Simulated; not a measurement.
# GaN under biaxial strain, [001] free

How do the gap, the valleys and the masses of GaN change in a film strained to its substrate, grown along [001]? The cell was relaxed beforehand at this level; its volume lies 0.5 % over that of the starting entry.

Calculated with an electronic-structure code; DFT r2SCAN, scalar-relativistic, plane waves, PAW; PAW set soft_1.

This is a report of a sequence of runs, with most program output left out.

The database entry behind the starting cell differs from later determinations by our own check (about 0.3 % short, ideal inner coordinate), so it need not match the best structure at ambient conditions.

### Step 1. The structure

Symmetry: P6_3mc, No. 186, hexagonal system. The conventional cell has a = 3.183 Å, b = 3.183 Å, c = 5.184 Å, α = 90.00°, β = 90.00°, γ = 120.00°. Nearest to Ga lie 4 N at 1.95 Å. Nearest to N lie 4 Ga at 1.95 Å. Farther neighbours and most contacts between anions are not listed.

### Step 2. Tighter thresholds

The runs that follow take small differences, which need a base closer to rest than an ordinary relaxation gives.

The input, input.yaml:

```yaml
crystal:
  lattice:
    - [3.1831828241, 0.0, 0.0]
    - [-1.591591412, 2.7567171906, 0.0]
    - [0.0, 0.0, 5.1835525601]
  atoms:
    - { symbol: Ga, position: [0.3333333333, 0.6666666667, -0.000889747] }
    - { symbol: Ga, position: [0.6666666667, 0.3333333333, 0.499110253] }
    - { symbol: "N", position: [0.3333333333, 0.6666666667, 0.375889747] }
    - { symbol: "N", position: [0.6666666667, 0.3333333333, 0.875889747] }
kpoints:
  mp_grid: { grid: [9, 9, 4] }
hamiltonian:
  xc: r2scan
  pseudopotentials: { kind: paw, paw: { folder: soft_1 } }
scf:
  occupations: { method: fixed }
output:
  forces: true
  stress: true
  eigenvalues: true
basis:
  ecutwfc: 600.0
relax:
  adjacent_minimum: "off"
  f_tol: 0.001
  max_steps: 60
  cell: { stress_tol: 0.01 }
```

On the command line:

```
$ dft run input.yaml --threads 4 --pin off --max-ram 9216MiB --backend cpu --events-out ev --progress --plain --runs-dir out
```

Wall time 25 s (4 threads of Intel Xeon at 2.50GHz (Skylake/Cascade Lake), shared host); peak memory 0.56 GiB; 56 s of CPU time.

Little changed from the start: no atom moved by 0.005 Å and no cell edge by 0.1 %.

A gap read on the k-mesh alone can miss the band edges.

This step gave:

| Item | Value |
| --- | --- |
| free energy | -8352.7856 eV |
| pressure | 0.001749 GPa |
| energy per atom | -2088.1964 eV |
| volume per atom | 11.37 Å³/atom |
| VBM k | 0, 0, 0 |
| CBM k | 0, 0, 0 |
| gap on the ground-state mesh | 2.352 eV |
| direct gap on the ground-state mesh | 2.352 eV |

### Step 3. Cell, strain +0 %

The atoms that the input leaves free are moved downhill until their forces fall under the threshold; the cell stays fixed.

The unstrained member of the series.

Edit input.yaml of step 2 so:

```diff
@@ -16,3 +16,3 @@
 scf:
-  occupations: { method: fixed }
+  occupations: { method: gaussian, width: 0.02 }
 output:
@@ -27,2 +27 @@
   max_steps: 60
-  cell: { stress_tol: 0.01 }
```

Run time: 29 s. Hardware: 4 threads; peak memory 0.56 GiB.

No atom moved by 0.005 Å in the relaxation.

The pressure is 0.00 GPa.

### Step 4. Band edges, strain +0 %

Central differences along 13 directions give the curvature at each extremum. Two step lengths are used, which the caption names.

input.yaml, the sections that differ from step 3:

```yaml
scf:
  occupations: { method: gaussian, width: 0.01 }
  n_extra_bands: 10
output:
  eigenvalues: true
  eigenstates:
    kpoints:
      - [0.0, 0.0, 0.0]
      - [0.004052954, -0.002026477, 0.0]
      - [0.0, 0.003509961, 0.0]
      - [0.0, 0.0, 0.006599904]
      - [0.002865871, 0.001048982, 0.0]
      - [0.002865871, -0.003914853, 0.0]
      - [0.002865871, -0.001432936, 0.004666837]
      - [0.002865871, -0.001432936, -0.004666837]
      [... 98 more points cut here ...]
checkpoint:
  read: start.run
  write: ck
  compress: false
  write_wavefunctions: false
  write_every: 100000
# crystal, kpoints, hamiltonian, basis: as in step 3
# relax: removed
```

Elapsed: 19 s, on 4 threads; peak memory 0.54 GiB; 60 s of CPU time.

Principal masses from central differences at 0.008 and 0.03 1/Å; none where several bands meet, where no mass tensor could be fitted or where the gap at the point is too small for a parabola. Band extrema:

```tsv
band	point	k1	k2	k3	valleys in the zone	degeneracy	E - E_VBM (eV)	direct gap there (eV)	m1 (m_e)	m2 (m_e)	m3 (m_e)	DOS mass of one valley (m_e)	conductivity mass (m_e)	non-parabolicity (1/eV)
conduction	Γ	0	0	0	1	1	2.352	2.352	0.17	0.188	0.188	0.182	0.182	-
valence	Γ	0	0	0	1	2	0	2.352	-	-	-	-	-	-
```

The gap is 2.352 eV.

### Step 5. Cell, strain -0.5 %

The strain in the plane is imposed. The free axis is adjusted in a few runs until its stress vanishes, with the ions relaxed where symmetry leaves them free; the last run is shown.

The cell differs from the one that the last finished run ended in (a 3.183 → 3.167 Å, b 3.183 → 3.167 Å, c 5.184 → 5.196 Å).

The input, input.yaml:

```yaml
crystal:
  lattice:
    - [3.16726691, 0.0, 0.0]
    - [-1.583633455, 2.7429336046, 0.0]
    - [0.0, 0.0, 5.195848298]
  atoms:
    - { symbol: Ga, position: [0.3333333333, 0.6666666667, -0.000889747] }
    - { symbol: Ga, position: [0.6666666667, 0.3333333333, 0.499110253] }
    - { symbol: "N", position: [0.3333333333, 0.6666666667, 0.375889747] }
    - { symbol: "N", position: [0.6666666667, 0.3333333333, 0.875889747] }
kpoints:
  mp_grid: { grid: [9, 9, 4] }
hamiltonian:
  xc: r2scan
  pseudopotentials: { kind: paw, paw: { folder: soft_1 } }
scf:
  occupations: { method: gaussian, width: 0.02 }
output:
  forces: true
  stress: true
  eigenvalues: true
basis:
  ecutwfc: 600.0
relax:
  adjacent_minimum: "off"
  f_tol: 0.001
  max_steps: 60
```

It took 29 s on 4 threads; peak memory 0.57 GiB.

Hardly anything moved in the relaxation; the energy changed by under 0.2 meV an atom.

With a free strain of +0.24 %, built into this cell, the stress on the free axis is gone.

### Step 6. Band edges, strain -0.5 %

The input, input.yaml:

```yaml
crystal:
  lattice:
    - [3.16726691, 0.0, 0.0]
    - [-1.583633455, 2.7429336046, 0.0]
    - [0.0, 0.0, 5.195848298]
  atoms:
    - { symbol: Ga, position: [0.3333333333, 0.6666666667, -0.000275153] }
    - { symbol: Ga, position: [0.6666666667, 0.3333333333, 0.499724847] }
    - { symbol: "N", position: [0.3333333333, 0.6666666667, 0.375275153] }
    - { symbol: "N", position: [0.6666666667, 0.3333333333, 0.875275153] }
kpoints:
  mp_grid: { grid: [9, 9, 4] }
hamiltonian:
  xc: r2scan
  pseudopotentials: { kind: paw, paw: { folder: soft_1 } }
scf:
  occupations: { method: gaussian, width: 0.01 }
  n_extra_bands: 10
output:
  eigenvalues: true
  eigenstates:
    kpoints:
      - [0.0, 0.0, 0.0]
      - [0.004032689, -0.002016345, 0.0]
      - [0.0, 0.003492412, 0.0]
      - [0.0, 0.0, 0.00661556]
      - [0.002851542, 0.001043737, 0.0]
      - [0.002851542, -0.003895279, 0.0]
      - [0.002851542, -0.001425771, 0.004677907]
      - [0.002851542, -0.001425771, -0.004677907]
      [... 98 more points cut here ...]
basis:
  ecutwfc: 600.0
checkpoint:
  read: start.run
  write: ck
  compress: false
  write_wavefunctions: false
  write_every: 100000
```

It took 17 s on 4 threads; peak memory 0.54 GiB; 57 s of CPU time.

Principal masses from central differences at 0.008 and 0.03 1/Å; none where several bands meet, where no mass tensor could be fitted or where the gap at the point is too small for a parabola. Band extrema:

```tsv
band	point	k1	k2	k3	valleys in the zone	degeneracy	E - E_VBM (eV)	direct gap there (eV)	m1 (m_e)	m2 (m_e)	m3 (m_e)	DOS mass of one valley (m_e)	conductivity mass (m_e)	non-parabolicity (1/eV)
conduction	Γ	0	0	0	1	1	2.377	2.377	0.17	0.193	0.193	0.185	0.184	-
valence	Γ	0	0	0	1	2	0	2.377	-	-	-	-	-	-
```

The gap is 2.377 eV, +24 meV against the first member of the series.

### Step 7. Cell, strain +0.5 %

The cell differs from the one that the last finished run ended in (a 3.167 → 3.199 Å, b 3.167 → 3.199 Å, c 5.196 → 5.171 Å).

The input, input.yaml:

```yaml
crystal:
  lattice:
    - [3.1990987382, 0.0, 0.0]
    - [-1.5995493691, 2.7705007765, 0.0]
    - [0.0, 0.0, 5.1712568222]
  atoms:
    - { symbol: Ga, position: [0.3333333333, 0.6666666667, -0.000889747] }
    - { symbol: Ga, position: [0.6666666667, 0.3333333333, 0.499110253] }
    - { symbol: "N", position: [0.3333333333, 0.6666666667, 0.375889747] }
    - { symbol: "N", position: [0.6666666667, 0.3333333333, 0.875889747] }
kpoints:
  mp_grid: { grid: [9, 9, 4] }
hamiltonian:
  xc: r2scan
  pseudopotentials: { kind: paw, paw: { folder: soft_1 } }
scf:
  occupations: { method: gaussian, width: 0.02 }
output:
  forces: true
  stress: true
  eigenvalues: true
basis:
  ecutwfc: 600.0
relax:
  adjacent_minimum: "off"
  f_tol: 0.001
  max_steps: 60
```

Wall time 33 s (4 threads); peak memory 0.5 GiB.

Hardly anything moved in the relaxation; the energy changed by under 0.2 meV an atom.

With a free strain of -0.24 %, built into this cell, the stress on the free axis is gone.

### Step 8. Band edges, strain +0.5 %

The input, input.yaml:

```yaml
crystal:
  lattice:
    - [3.1990987382, 0.0, 0.0]
    - [-1.5995493691, 2.7705007765, 0.0]
    - [0.0, 0.0, 5.1712568222]
  atoms:
    - { symbol: Ga, position: [0.3333333333, 0.6666666667, -0.0014885862] }
    - { symbol: Ga, position: [0.6666666667, 0.3333333333, 0.4985114138] }
    - { symbol: "N", position: [0.3333333333, 0.6666666667, 0.3764885862] }
    - { symbol: "N", position: [0.6666666667, 0.3333333333, 0.8764885862] }
kpoints:
  mp_grid: { grid: [9, 9, 4] }
hamiltonian:
  xc: r2scan
  pseudopotentials: { kind: paw, paw: { folder: soft_1 } }
scf:
  occupations: { method: gaussian, width: 0.01 }
  n_extra_bands: 10
output:
  eigenvalues: true
  eigenstates:
    kpoints:
      - [0.0, 0.0, 0.0]
      - [0.004073219, -0.00203661, 0.0]
      - [0.0, 0.003527511, 0.0]
      - [0.0, 0.0, 0.006584249]
      - [0.002880201, 0.001054227, 0.0]
      - [0.002880201, -0.003934427, 0.0]
      - [0.002880201, -0.0014401, 0.004655767]
      - [0.002880201, -0.0014401, -0.004655767]
      [... 98 more points cut here ...]
basis:
  ecutwfc: 600.0
checkpoint:
  read: start.run
  write: ck
  compress: false
  write_wavefunctions: false
  write_every: 100000
```

It took 15 s on 4 threads; peak memory 0.5 GiB.

Principal masses from central differences at 0.008 and 0.03 1/Å; none where several bands meet, where no mass tensor could be fitted or where the gap at the point is too small for a parabola. Band extrema:

```tsv
band	point	k1	k2	k3	valleys in the zone	degeneracy	E - E_VBM (eV)	direct gap there (eV)	m1 (m_e)	m2 (m_e)	m3 (m_e)	DOS mass of one valley (m_e)	conductivity mass (m_e)	non-parabolicity (1/eV)
conduction	Γ	0	0	0	1	1	2.317	2.317	0.169	0.184	0.184	0.179	0.179	-
valence	Γ	0	0	0	1	1	0	2.317	-	-	-	-	-	-
```

The gap is 2.317 eV, -36 meV against the first member of the series. An edge has no usable curvature at the listed point, so the true extremum may lie a little off it.

### Step 9. Cell, strain -1 %

The cell differs from the one that the last finished run ended in (a 3.199 → 3.151 Å, b 3.199 → 3.151 Å, c 5.171 → 5.208 Å).

The input, input.yaml:

```yaml
crystal:
  lattice:
    - [3.1513509959, 0.0, 0.0]
    - [-1.5756754979, 2.7291500187, 0.0]
    - [0.0, 0.0, 5.2081440358]
  atoms:
    - { symbol: Ga, position: [0.3333333333, 0.6666666667, -0.000889747] }
    - { symbol: Ga, position: [0.6666666667, 0.3333333333, 0.499110253] }
    - { symbol: "N", position: [0.3333333333, 0.6666666667, 0.375889747] }
    - { symbol: "N", position: [0.6666666667, 0.3333333333, 0.875889747] }
kpoints:
  mp_grid: { grid: [9, 9, 4] }
hamiltonian:
  xc: r2scan
  pseudopotentials: { kind: paw, paw: { folder: soft_1 } }
scf:
  occupations: { method: gaussian, width: 0.02 }
output:
  forces: true
  stress: true
  eigenvalues: true
basis:
  ecutwfc: 600.0
relax:
  adjacent_minimum: "off"
  f_tol: 0.001
  max_steps: 60
```

The job ended after 41 s (4 threads; peak memory 0.57 GiB).

Step by step:

```tsv
step	energy less that of the first step (eV)	largest force component (eV/Å)
1	0.0000	0.1565
2	-0.0010	0.1099
3	-0.0021	0.0016
4	-0.0021	0.0020
5	-0.0021	0.0002
```

The run keeps the 12 symmetry operations that it works with, so distortions that break them were not tested.

With a free strain of +0.47 %, built into this cell, the stress on the free axis is gone.

### Step 10. Band edges, strain -1 %

The input, input.yaml:

```yaml
crystal:
  lattice:
    - [3.1513509959, 0.0, 0.0]
    - [-1.5756754979, 2.7291500187, 0.0]
    - [0.0, 0.0, 5.2081440358]
  atoms:
    - { symbol: Ga, position: [0.3333333333, 0.6666666667, 0.0003575784] }
    - { symbol: Ga, position: [0.6666666667, 0.3333333333, 0.5003575784] }
    - { symbol: "N", position: [0.3333333333, 0.6666666667, 0.3746424216] }
    - { symbol: "N", position: [0.6666666667, 0.3333333333, 0.8746424216] }
kpoints:
  mp_grid: { grid: [9, 9, 4] }
hamiltonian:
  xc: r2scan
  pseudopotentials: { kind: paw, paw: { folder: soft_1 } }
scf:
  occupations: { method: gaussian, width: 0.01 }
  n_extra_bands: 10
output:
  eigenvalues: true
  eigenstates:
    kpoints:
      - [0.0, 0.0, 0.0]
      - [0.004012425, -0.002006212, 0.0]
      - [0.0, 0.003474862, 0.0]
      - [0.0, 0.0, 0.006631215]
      - [0.002837213, 0.001038492, 0.0]
      - [0.002837213, -0.003875705, 0.0]
      - [0.002837213, -0.001418606, 0.004688977]
      - [0.002837213, -0.001418606, -0.004688977]
      [... 98 more points cut here ...]
basis:
  ecutwfc: 600.0
checkpoint:
  read: start.run
  write: ck
  compress: false
  write_wavefunctions: false
  write_every: 100000
```

Run time: 16 s. Hardware: 4 threads; peak memory 0.54 GiB.

Principal masses from central differences at 0.008 and 0.03 1/Å; none where several bands meet, where no mass tensor could be fitted or where the gap at the point is too small for a parabola. Band extrema:

```tsv
band	point	k1	k2	k3	valleys in the zone	degeneracy	E - E_VBM (eV)	direct gap there (eV)	m1 (m_e)	m2 (m_e)	m3 (m_e)	DOS mass of one valley (m_e)	conductivity mass (m_e)	non-parabolicity (1/eV)
conduction	Γ	0	0	0	1	1	2.397	2.397	0.17	0.197	0.197	0.187	0.187	-
valence	Γ	0	0	0	1	2	0	2.397	-	-	-	-	-	-
```

The gap is 2.397 eV, +45 meV against the first member of the series.

### Step 11. Cell, strain +1 %

The cell differs from the one that the last finished run ended in (a 3.151 → 3.215 Å, b 3.151 → 3.215 Å, c 5.208 → 5.159 Å).

The input, input.yaml:

```yaml
crystal:
  lattice:
    - [3.2150146524, 0.0, 0.0]
    - [-1.6075073262, 2.7842843625, 0.0]
    - [0.0, 0.0, 5.1589610844]
  atoms:
    - { symbol: Ga, position: [0.3333333333, 0.6666666667, -0.000889747] }
    - { symbol: Ga, position: [0.6666666667, 0.3333333333, 0.499110253] }
    - { symbol: "N", position: [0.3333333333, 0.6666666667, 0.375889747] }
    - { symbol: "N", position: [0.6666666667, 0.3333333333, 0.875889747] }
kpoints:
  mp_grid: { grid: [9, 9, 4] }
hamiltonian:
  xc: r2scan
  pseudopotentials: { kind: paw, paw: { folder: soft_1 } }
scf:
  occupations: { method: gaussian, width: 0.02 }
output:
  forces: true
  stress: true
  eigenvalues: true
basis:
  ecutwfc: 600.0
relax:
  adjacent_minimum: "off"
  f_tol: 0.001
  max_steps: 60
```

It took 33 s on 4 threads; peak memory 0.5 GiB; 1.8 min of CPU time.

With a free strain of -0.47 %, built into this cell, the stress on the free axis is gone.

### Step 12. Band edges, strain +1 %

The input, input.yaml:

```yaml
crystal:
  lattice:
    - [3.2150146524, 0.0, 0.0]
    - [-1.6075073262, 2.7842843625, 0.0]
    - [0.0, 0.0, 5.1589610844]
  atoms:
    - { symbol: Ga, position: [0.3333333333, 0.6666666667, -0.0020756725] }
    - { symbol: Ga, position: [0.6666666667, 0.3333333333, 0.4979243275] }
    - { symbol: "N", position: [0.3333333333, 0.6666666667, 0.3770756725] }
    - { symbol: "N", position: [0.6666666667, 0.3333333333, 0.8770756725] }
kpoints:
  mp_grid: { grid: [9, 9, 4] }
hamiltonian:
  xc: r2scan
  pseudopotentials: { kind: paw, paw: { folder: soft_1 } }
scf:
  occupations: { method: gaussian, width: 0.01 }
  n_extra_bands: 10
output:
  eigenvalues: true
  eigenstates:
    kpoints:
      - [0.0, 0.0, 0.0]
      - [0.004093484, -0.002046742, 0.0]
      - [0.0, 0.003545061, 0.0]
      - [0.0, 0.0, 0.006568593]
      - [0.00289453, 0.001059472, 0.0]
      - [0.00289453, -0.003954002, 0.0]
      - [0.00289453, -0.001447265, 0.004644697]
      - [0.00289453, -0.001447265, -0.004644697]
      [... 98 more points cut here ...]
basis:
  ecutwfc: 600.0
checkpoint:
  read: start.run
  write: ck
  compress: false
  write_wavefunctions: false
  write_every: 100000
```

Wall time 16 s (4 threads); peak memory 0.5 GiB.

Principal masses from central differences at 0.008 and 0.03 1/Å; none where several bands meet, where no mass tensor could be fitted or where the gap at the point is too small for a parabola; none for the valence maximum, since another band lies close below it and the curvature changes within a few kT or between the two step lengths. Band extrema:

```tsv
band	point	k1	k2	k3	valleys in the zone	degeneracy	E - E_VBM (eV)	direct gap there (eV)	m1 (m_e)	m2 (m_e)	m3 (m_e)	DOS mass of one valley (m_e)	conductivity mass (m_e)	non-parabolicity (1/eV)
conduction	Γ	0	0	0	1	1	2.244	2.244	0.168	0.18	0.18	0.176	0.176	-
valence	Γ	0	0	0	1	1	0	2.244	-	-	-	-	-	-
```

The gap is 2.244 eV, -108 meV against the first member of the series.

### Step 13. Cell, strain -1.5 %

The cell differs from the one that the last finished run ended in (a 3.215 → 3.135 Å, b 3.215 → 3.135 Å, c 5.159 → 5.220 Å).

The input, input.yaml:

```yaml
crystal:
  lattice:
    - [3.1354350818, 0.0, 0.0]
    - [-1.5677175409, 2.7153664327, 0.0]
    - [0.0, 0.0, 5.2204397737]
  atoms:
    - { symbol: Ga, position: [0.3333333333, 0.6666666667, -0.000889747] }
    - { symbol: Ga, position: [0.6666666667, 0.3333333333, 0.499110253] }
    - { symbol: "N", position: [0.3333333333, 0.6666666667, 0.375889747] }
    - { symbol: "N", position: [0.6666666667, 0.3333333333, 0.875889747] }
kpoints:
  mp_grid: { grid: [9, 9, 4] }
hamiltonian:
  xc: r2scan
  pseudopotentials: { kind: paw, paw: { folder: soft_1 } }
scf:
  occupations: { method: gaussian, width: 0.02 }
output:
  forces: true
  stress: true
  eigenvalues: true
basis:
  ecutwfc: 600.0
relax:
  adjacent_minimum: "off"
  f_tol: 0.001
  max_steps: 60
```

It took 34 s on 4 threads; peak memory 0.57 GiB; 1.9 min of CPU time.

With a free strain of +0.71 %, built into this cell, the stress on the free axis is gone.

[end of part 1 of 2]

[Launcher and loader lines and one remark on files are left out of these logs.]

[Logs are printed without paths, hosts, clocks, repeated set-up lines and the standing remarks that a program may print on its own settings, such as how far it seeks lower states.]

[Hosts, paths, dates, database ids (printed as entryN), source tags and the programs' standing remarks are cut or masked in the printed files.]
